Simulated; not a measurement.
# NbRh3: unfolded bands

Wanted: the spectral function A(k,E) of NbRh3 along the parent's path.

Calculated with an electronic-structure code; DFT, LDA, plane-wave PAW, default files, scalar-relativistic.

## 1. The structure

The structure is cubic, space group Pm-3m (No. 221). Conventional cell: a = 3.865 Å, b = 3.865 Å, c = 3.865 Å, α = 90.00°, β = 90.00°, γ = 90.00°. Nearest to Rh lie 8 Rh at 2.73 Å and 4 Nb at 2.73 Å. Nearest to Nb lie 12 Rh at 2.73 Å. Farther neighbours are not listed.

As a file:

```cif
data_structure
_symmetry_space_group_name_H-M 'P 1'
_symmetry_Int_Tables_number 1
_cell_length_a 3.8650
_cell_length_b 3.8650
_cell_length_c 3.8650
_cell_angle_alpha 90.000
_cell_angle_beta 90.000
_cell_angle_gamma 90.000
_cell_volume 57.74
loop_
_atom_site_label
_atom_site_type_symbol
_atom_site_fract_x
_atom_site_fract_y
_atom_site_fract_z
_atom_site_occupancy
Rh1 Rh 0.50000 0.50000 0.00000 1
Rh2 Rh 0.50000 0.00000 0.50000 1
Rh3 Rh 0.00000 0.50000 0.50000 1
Nb4 Nb 0.00000 0.00000 0.00000 1
```

## 2. Effective bands

The supercell folds the bands of 4 small cells together. Projecting each state on the small cell's wave vectors undoes that and gives the initial-state part of what angle-resolved photoemission maps, without matrix elements.

Input file input.yaml:

```yaml
crystal:
  lattice:
    - [3.865, 0.0, 0.0]
    - [0.0, 3.865, 0.0]
    - [0.0, 0.0, 3.865]
  atoms:
    - { symbol: Rh, position: [0.5, 0.5, 0.0] }
    - { symbol: Rh, position: [0.5, 0.0, 0.5] }
    - { symbol: Rh, position: [0.0, 0.5, 0.5] }
    - { symbol: Nb, position: [0.0, 0.0, 0.0] }
kpoints:
  mp_grid: { grid: [10, 10, 10] }
  band_path:
    path:
      - [[0.0, 0.0, 0.0], [0.0, 0.5, 0.0], [0.5, 0.5, 0.0], [0.0, 0.0, 0.0], [0.5, 0.5, 0.5], [0.0, 0.5, 0.0]]
      - [[0.5, 0.5, 0.5], [0.5, 0.5, 0.0]]
    npoints: 8
scf:
  occupations: { method: fermi_dirac, width: 0.05 }
  n_extra_bands: 10
hamiltonian:
  xc: lda
  pseudopotentials: { kind: paw }
output:
  forces: true
  stress: true
  dos:
    projected: true
    de: 0.05
    e_range: [-30, 12]
    nscf_kmesh: { grid: [12, 12, 12] }
  fatbands: true
  eigenstates:
    kpoints:
      - [0.0, 0.0, 0.0]
      - [0.0, 0.08333333, 0.0]
      - [0.0, 0.16666667, 0.0]
      - [0.0, 0.25, 0.0]
      - [0.0, 0.33333333, 0.0]
      - [0.0, 0.41666667, 0.0]
      # [... 44 more points ...]
      - [0.16666667, 0.0, 0.0]
      - [0.08333333, 0.0, 0.0]
    e_range: [-9.0, 4.0]
    unfold: { supercell_matrix: [[-1, 1, 1], [1, -1, 1], [1, 1, -1]] }
```

The run is started by

```console
dft run input.yaml --threads 4 --pin off --max-ram 10240MiB --backend cpu --events-out ev --progress --plain --runs-dir out
```

Numbers of over 12 decimals in the logs are rounded to 6 here.

What it wrote:

```text
scf.n_extra_bands = 10 over 32 filled bands (N_el = 64.0): the run solves 42 bands
Engine: dft, x86_64-unknown-linux-gnu
Pseudopotentials: kind: paw
Pseudopotential: Rh, paw, valence charge 17, recommended cutoff 420 eV (normal), Rh.paw
Pseudopotential: Nb, paw, valence charge 13, recommended cutoff 420 eV (normal), Nb.paw
Functional definition: SPW92
  exchange = slater_x
  correlation = pw_c
Crystal: 4 atoms, lattice volume = 57.736 Å³
Basis set: ecut = 420 eV, 1141 PW (Γ)
Bands: 42, of which v1, the nominal top of the filled ones, is band 32 counted from 1 (31 counted from 0)
Symmetry: 48 space group operations
Space group: Pm-3m (ITA 221), of the structure as read, at distance tolerance 3.9e-5 Å
k-points: 56 of 1000
Non-local potential: Rh, projectors of the file, l = 0: 3, l = 1: 2, l = 2: 2, l = 3: 1
Non-local potential: Nb, projectors of the file, l = 0: 3, l = 1: 2, l = 2: 2, l = 3: 1
PAW form: soft (Blöchl's): semilocal exchange-correlation on the pseudo side does not see the compensation charge
PAW frozen core: Rh, regenerated for the run's functional, and the local potential with it (the file was generated under x = pbe(κ = 0.804, μ = 0.219515), c = pbe(β = 0.066725))
PAW frozen core: Nb, regenerated for the run's functional, and the local potential with it (the file was generated under x = pbe(κ = 0.804, μ = 0.219515), c = pbe(β = 0.066725))
PAW one-centre angular grid: Rh, 590 points (default); XC on 64 Gauss nodes
PAW one-centre angular grid: Nb, 590 points (default); XC on 64 Gauss nodes
Initial density: superposition of atomic densities (neutral atoms: chi_scale 0, normalization atom), corrected by the library's trained network
Initial wavefunctions: pseudopotential atomic-orbital guess
Functional: x = slater, c = lda
SCF iter   1: F=—  HF=-23280.719236 eV  |F-HF|=—  |Δ(HF+E_count)|=         —  Δρ=9.82e-3  dr2=4.13e-2  ethr=1.77e-3  ⟨swp⟩=5.9  Hψ=8369  notcnv=0  defer=16
preconditioner: auto → Kerker (q_TF=auto, 2.776 Å⁻¹)  [metal: Δε(μ)=0.075 eV  Ē_g=7.475 eV  σ=0.050 eV  W_gap=0.36  n_scr=18 (ndim 8)  ℏωp=27.6 eV  f_vac=0.000  D(μ)=2.24/eV (n_scr^D=18)]
SCF iter   2: F=—  HF=-23280.715035 eV  |F-HF|=—  |Δ(HF+E_count)|=   4.20e-3  Δρ=4.80e-3  dr2=7.90e-3  ethr=6.45e-5  ⟨swp⟩=1.4  Hψ=2942  notcnv=0  defer=85
SCF iter   3: F=—  HF=-23280.713271 eV  |F-HF|=—  |Δ(HF+E_count)|=   1.76e-3  Δρ=6.48e-4  dr2=5.73e-5  ethr=1.24e-5  ⟨swp⟩=2.2  Hψ=2811  notcnv=0  defer=85
SCF iter   4: F=—  HF=-23280.713258 eV  |F-HF|=—  |Δ(HF+E_count)|=   1.27e-5  Δρ=7.10e-5  dr2=1.72e-6  ethr=8.95e-8  ⟨swp⟩=2.2  Hψ=3781  notcnv=0  defer=85
SCF iter   5: F=—  HF=-23280.713258 eV  |F-HF|=—  |Δ(HF+E_count)|=   2.99e-7  Δρ=2.37e-5  dr2=1.99e-7  ethr=2.69e-9  ⟨swp⟩=2.1  Hψ=3691  notcnv=0  defer=85
SCF iter   6: F=-23280.713258 eV  HF=-23280.713258 eV  |F-HF|=4.38e-9  |Δ(HF+E_count)|=   5.64e-8  Δρ=5.12e-6  dr2=1.02e-8  ethr=1.56e-10  ⟨swp⟩=8.3  Hψ=8575  notcnv=0
SCF 1 converged in 6 iterations: F = -23280.713258 eV  dr2 = 1.02e-8
  greatest PAW one-centre occupation: 1.000 electrons in one spin orbital (limit 2), on the Rh atom at site 2 (counted from 0), in its partial waves of l = 0
NSCF: frozen V_eff on 50 k-points
NSCF: frozen V_eff on 84 k-points
[...]
SCF converged after 6 iterations
Free energy (F): -23280.713258 eV
Harris-Foulkes:  -23280.713258 eV  (|F-HF|=4.38e-9)
Internal energy: -23280.694621 eV  (E = F + TS)
E sigma→0 (E₀):  -23280.703939 eV
Entropy (-TS):   -0.018637 eV (-4.659 meV/atom)
Fermi energy:    21.418885 eV
--- Per-component energies (eV) ---
  E_band       = -330.291012
  E_kinetic    = 2117.450495
  E_local      = -5556.728773  (includes V_loc(G=0)·N_el)
  E_nonlocal   = 1202.255858
  E_hartree    = 1944.558251
  E_xc         = -838.349537
  E_vxc        = -1049.802100  (∫ρ·V_xc dr)
  E_paw        = -13355.993480  (= ΣΔE_a)
  E_vpaw       = -932.580733  (= ΣTr[D̂ρ^β])
  E_aug_tail   = 0.002278  (compensation charges beyond the density's cutoff)
  E_ewald      = -8796.182852
  E_core_change = 2.293141  (= ΣΔE_core)
  E_smearing   = -0.018637  (= −TS)
  E_closure    = -0.000000  (closes the sum)
  Σ components = -23280.713258   (vs F -23280.713258, Δ=0.00e0)
--- Forces (eV/Å), atoms counted from 1 ---
  atom   1  Rh     0.00000000    -0.00000000     0.00000000
  atom   2  Rh    -0.00000000    -0.00000000    -0.00000000
  atom   3  Rh     0.00000000     0.00000000    -0.00000000
  atom   4  Nb     0.00000000     0.00000000    -0.00000000
  max |Σ_I F_I| component: 7.15e-29 eV/Å
--- Stress (GPa, compression-positive) ---
       -9.707458      -0.000000       0.000000
        0.000000      -9.707458       0.000000
        0.000000       0.000000      -9.707458
  P = ⅓ Tr σ = -9.7075 GPa (-97.075 kbar)
--- Band table (eV; the first three rows and the last of 56) ---
  k-point 0: bands = [... 28 lower, 21.8698, 22.3769, 22.3769, 22.3769, 24.1140, 24.1140, 24.8965, 24.8965, ... 6 higher]
  k-point 1: bands = [... 28 lower, 21.7652, 21.9661, 21.9661, 22.3773, 23.7477, 24.0079, 24.2252, 24.2252, ... 6 higher]
  k-point 2: bands = [... 28 lower, 21.0700, 21.0700, 21.4591, 22.3781, 22.7482, 23.4961, 23.4961, 23.7435, ... 6 higher]
  k-point 55: bands = [... 28 lower, 21.9488, 21.9488, 21.9488, 22.1099, 22.5784, 22.5784, 22.5784, 23.8744, ... 6 higher]
```

The job ended after 2.9 s (4 threads of Intel Xeon 6975P-C (Granite Rapids), shared host; peak memory 0.48 GiB; 11 s of CPU time).

Numbers from this step:

| Property | Result |
| --- | --- |
| free energy | -23280.7133 eV |
| energy at zero smearing | -23280.7039 eV |
| smearing term TS | 0.01864 eV |
| Fermi energy | 21.42 eV |
| symmetry operations | 48 |
| pressure | -9.707 GPa |
| zero of energy | Fermi level |
| share of occupied states in no projected shell | 0.0122 of the occupied states in the window |
| DOS at the Fermi level | 2.139 states/eV/cell |

A(k,E), total over k along the path and E. Zero: Fermi level.

Values in eV⁻¹, 12 rows by 16 columns, each cell a mean:
```
0.3 0.1 0.6 1.2 0.6 0.2 0.5 0.1 0.3 0.3 0.1 0.7 0.6 0.3 0.1 0.7
0.1 0.5 1.1 0.2 0.4 0.8 0.5 0.7 0.1 0.1 0.6 0.8 0.4 0.5 0.4 0.2
0.0 0.4 0.9 1.1 0.5 0.1 0.3 0.1 0.1 0.0 0.5 0.8 0.5 0.4 0.6 1.1
1.4 0.6 0.7 0.2 0.7 0.3 0.1 0.2 1.4 1.4 0.3 0.3 0.4 0.2 0.3 0.5
0.3 1.6 0.6 0.0 0.5 0.7 1.2 1.3 0.2 0.2 0.9 0.2 0.4 0.6 0.6 0.1
2.4 0.8 0.1 0.1 0.1 0.6 0.7 1.4 2.4 2.6 2.1 1.4 1.1 0.4 0.4 0.1
0.3 0.7 0.0 0.0 0.1 0.9 1.5 0.8 0.4 0.4 0.5 0.5 0.8 1.2 0.6 0.0
0.0 0.4 0.3 0.0 0.5 0.9 1.0 0.2 0.0 0.0 0.1 0.0 0.2 1.3 1.0 0.0
0.0 0.5 1.6 1.3 1.3 0.4 0.1 0.4 0.1 0.1 0.6 0.7 0.8 0.1 0.7 1.4
0.1 0.3 0.1 0.7 0.1 0.0 0.0 0.5 0.1 0.2 0.4 0.2 0.1 0.0 0.0 0.5
0.8 0.1 0.0 0.0 0.0 0.0 0.0 0.0 0.9 0.8 0.0 0.0 0.0 0.0 0.0 0.0
0.0 0.0 0.0 0.0 0.0 0.0 0.0 0.0 0.0 0.0 0.0 0.0 0.0 0.0 0.0 0.0
```
Columns: k along the path (Å⁻¹) from 0 to 7.29 (not evenly spaced); rows upwards: E (eV) from -8.69 to 3.02.

The electronic bands at the labelled points (eV, zero at the Fermi level; # counts the bands kept):

```tsv
point	#13	#14	#15	#16	#17	#18	#19	#20
Γ	0.46	0.96	0.96	0.96	2.70	2.70	3.48	3.48
halfway	-0.83	-0.47	-0.15	0.72	0.97	1.71	1.71	2.18
X	-1.41	-1.41	-1.28	-0.21	0.44	0.44	0.97	1.40
halfway	-1.37	-1.27	-1.06	-0.75	-0.33	1.04	1.38	1.91
M	-1.90	-1.74	-1.74	-1.20	-1.00	1.01	1.01	1.13
halfway	-1.30	-1.20	-0.52	0.05	0.21	1.43	1.74	1.89
Γ	0.46	0.96	0.96	0.96	2.70	2.70	3.48	3.48
halfway	-1.52	-1.09	-1.09	-0.96	0.65	1.03	1.03	2.41
R	0.54	0.54	0.54	0.70	1.17	1.17	1.17	2.46
halfway	-1.89	-1.83	-1.75	-0.79	0.33	1.59	1.68	1.86
X	-1.41	-1.41	-1.28	-0.21	0.44	0.44	0.97	1.40
jump to R	0.54	0.54	0.54	0.70	1.17	1.17	1.17	2.46
halfway	-1.42	-1.34	-1.34	-0.93	-0.06	1.70	1.70	2.15
M	-1.90	-1.74	-1.74	-1.20	-1.00	1.01	1.01	1.13
```

Of the projections kept (Rh s, Rh d, Nb s, Nb d, not projected), the largest for each band there; the rest of the weight can lie on other orbitals:

```tsv
point	#13	#14	#15	#16	#17	#18	#19	#20
Γ	Rh d 1.00	Rh d 1.00	Rh d 1.00	Rh d 1.00	Nb d 0.59	Nb d 0.59	not projected 1.00	not projected 1.00
X	Rh d 0.99	Rh d 0.99	Rh d 0.97	Rh d 1.00	Nb d 0.75	Nb d 0.75	Rh d 1.00	Nb d 0.78
M	Rh d 1.00	Rh d 0.99	Rh d 0.99	Rh d 1.00	Rh d 1.00	Nb d 0.73	Nb d 0.73	Nb d 1.00
Γ	Rh d 1.00	Rh d 1.00	Rh d 1.00	Rh d 1.00	Nb d 0.59	Nb d 0.59	not projected 1.00	not projected 1.00
R	Rh d 1.00	Rh d 1.00	Rh d 1.00	not projected 1.00	not projected 1.00	not projected 1.00	not projected 1.00	Rh d 0.49
X	Rh d 0.99	Rh d 0.99	Rh d 0.97	Rh d 1.00	Nb d 0.75	Nb d 0.75	Rh d 1.00	Nb d 0.78
```

Peaks of A(k,E) at the labelled points: for each region the eleven nearest the zero at most, each over 6 % of that point's highest, and the highest may be left out; weight and spread sum the levels within three half widths or 0.3 eV, so near peaks share levels. Peaks of the spectral function, the first 40 of 52 rows:

```tsv
point	weight on	E (eV)	A (1/eV)	weight near the peak	rms spread of levels (eV)
Γ	total	-7.61	6.265	0.987	0
Γ	total	-2.59	17.2	2.807	0
Γ	total	-0.53	10.37	1.67	0
Γ	total	2.71	1.743	0.275	0
X	total	-6.09	4.245	0.661	0
X	total	-5.75	2.495	1.324	0.09
X	total	-5.53	6.348	1.324	0.09
X	total	-2.59	0.4	0.064	0
X	total	-0.53	0.699	0.11	0
X	total	0.47	2.126	0.333	0
X	total	0.97	6.386	1	0
X	total	2.71	3.67	0.575	0
U	total	-4.85	0.794	0.119	0.078
U	total	-4.31	6.154	0.962	0
U	total	-2.05	0.391	0.058	0.053
U	total	-1.55	5.5	0.882	0.036
U	total	-1.19	1.026	0.16	0.033
U	total	-0.51	3.129	0.494	0
U	total	0.21	2.195	0.363	0.03
U	total	1.43	0.372	0.047	0
U	total	1.75	2.088	0.43	0.066
U	total	1.89	0.974	0.43	0.066
U	total	2.49	3.583	0.569	0
K	total	-4.85	0.794	0.119	0.078
K	total	-4.31	6.154	0.962	0
K	total	-2.05	0.391	0.058	0.053
K	total	-1.55	5.5	0.882	0.036
K	total	-1.19	1.026	0.16	0.033
K	total	-0.51	3.129	0.494	0
K	total	0.21	2.195	0.363	0.03
K	total	1.43	0.372	0.047	0
K	total	1.75	2.088	0.43	0.066
K	total	1.89	0.974	0.43	0.066
K	total	2.49	3.583	0.569	0
L	total	-5.81	4.716	1	0.11
L	total	-5.55	1.773	1	0.11
L	total	-3.05	4.786	0.75	0
L	total	-2.53	4.921	1.25	0.128
L	total	-2.27	3.374	1.25	0.128
L	total	0.55	4.784	1	0.07
```

The DOS has structure finer than the step of the table below, so its rows give means over 1 eV, whole bins alone (the curve runs from -9.07 to 9.03 eV). Peaks (eV: height): total -4.9: 8.29, -2.3: 11.1, -1.5: 7.01, 1.1: 6.86; Rh 4d -4.9: 5.82, -2.3: 9.22, -1.5: 5.82, 0.3: 2.86; Nb 4d -5.0: 1.37, -2.3: 1.31, 1.1: 4.32, 2.3: 2.65; Rh 5s -5.2: 0.861, 2.3: 0.522, 2.9: 0.583, 5.7: 0.404; Nb 5s -5.0: 0.389, -0.9: 0.314, 2.8: 0.0915, 5.3: 0.321.

* holds the states left over by the projection beside any projected weight of its own, shared among the starred shells. Table of DOS by E, zero at the Fermi level; means over each step; values in states/eV/cell:

```tsv
E (eV)	total	Rh 4d	Nb 4d	Rh 5s	Nb 5s	Rh 5p*	Nb 5p*
-8	0.00392	0	0	0.00240	0.00150	1.1e-5	6.3e-6
-7	0.207	0.00245	0.00126	0.128	0.0720	0.00201	0.00136
-6	1.15	0.448	0.169	0.364	0.154	0.0102	0.00731
-5	6.57	4.53	1.02	0.677	0.267	0.0428	0.0260
-4	5.12	4.20	0.628	0.155	0.0570	0.0570	0.0275
-3	5.33	4.39	0.539	0.249	0.0453	0.0684	0.0353
-2	7.16	5.80	0.910	0.262	0.0532	0.0951	0.0378
-1	5.13	4.05	0.635	0.162	0.143	0.112	0.0357
0	2.68	2.15	0.302	0.0737	0.0724	0.0647	0.0206
1	3.53	1.47	1.86	0.0979	0.0246	0.0583	0.0184
2	4.49	1.70	2.29	0.299	0.0557	0.106	0.0360
3	2.03	0.576	0.817	0.433	0.0622	0.106	0.0368
4	0.749	0.132	0.232	0.197	0.0239	0.123	0.0414
5	0.814	0.0905	0.149	0.137	0.133	0.228	0.0760
6	1.29	0.103	0.158	0.327	0.179	0.390	0.130
7	0.928	0.0443	0.0544	0.218	0.0819	0.397	0.132
8	0.636	0.0190	0.0192	0.139	0.0396	0.315	0.105
```

Sums over each group's atoms; a table of it gives point samples, which can step over narrow peaks. The DOS of the group by E, zero at the Fermi level; values in states/eV:

```tsv
E (eV)	Rh1: Rh 4d	Nb4: Nb 4d	Rh1: Rh 5s	Nb4: Nb 5s
-8	0	0	0	0
-7	0.00150	8.2e-4	0.128	0.0737
-6	0.176	0.0823	0.313	0.145
-5	5.11	1.24	0.807	0.343
-4	3.59	0.521	0.0993	0.0396
-3	4.22	0.517	0.260	0.0466
-2	4.47	0.847	0.278	0.0489
-1	3.53	0.541	0.148	0.125
0	1.72	0.256	0.0624	0.0618
1	0.858	1.11	0.0696	0.0131
2	1.55	2.08	0.221	0.0627
3	0.646	0.889	0.546	0.0716
4	0.0971	0.167	0.192	0.0212
5	0.0705	0.118	0.0853	0.0874
6	0.0957	0.143	0.316	0.159
7	0.0438	0.0529	0.217	0.0810
8	0.0188	0.0189	0.143	0.0395
```

This run's widths, added to any smearing of the DOS itself: Gaussian 0.45 eV, Lorentzian 0.1 eV plus 0.08 an eV of depth. Table of intensity by binding energy, zero at the Fermi level; values in % of the maximum within 13 eV:

```tsv
binding energy (eV)	21.2 eV	150 eV	900 eV	1486.7 eV	9251.7 eV
-1.0	1.85	1.85	1.84	1.84	1.92
-0.5	3.44	3.44	3.41	3.42	3.55
0.0	19.6	19.6	19.5	19.5	20.2
0.5	51.1	50.5	49.8	49.8	52.2
1.0	67.2	67.1	66.7	66.8	68.1
1.5	80.0	80.4	80.9	80.9	80.3
2.0	89.1	88.8	88.6	88.6	88.7
2.5	93.2	93.6	93.9	93.9	94.5
3.0	71.1	71.9	72.5	72.6	73.8
3.5	68.7	69.1	69.3	69.3	69.3
4.0	66.9	66.8	66.6	66.6	67.3
4.5	74.4	73.9	72.9	73.1	78.0
5.0	69.9	69.0	66.9	67.2	78.7
5.5	40.5	40.0	38.2	38.5	51.0
6.0	15.5	15.7	14.7	15.0	24.1
6.5	6.16	6.52	6.11	6.32	12.6
7.0	3.33	3.62	3.40	3.53	7.56
7.5	2.16	2.30	2.18	2.25	4.29
8.0	1.54	1.59	1.53	1.56	2.41
8.5	1.17	1.19	1.15	1.17	1.62
9.0	0.923	0.932	0.907	0.916	1.21
```

(Continued in part 2 of 2.)

[Logs are printed without paths, hosts, clocks, repeated set-up lines and the standing remarks that a program may print on its own settings, such as how far it seeks lower states.]

[Hosts, paths, dates, database ids (printed as entryN), source tags and the programs' standing remarks are cut or masked in the printed files.]

[Maps of the electrostatic potential energy from the program leave out the sawtooth potential of an applied field or a dipole correction, so their vacuum need not be flat; work functions include it.]
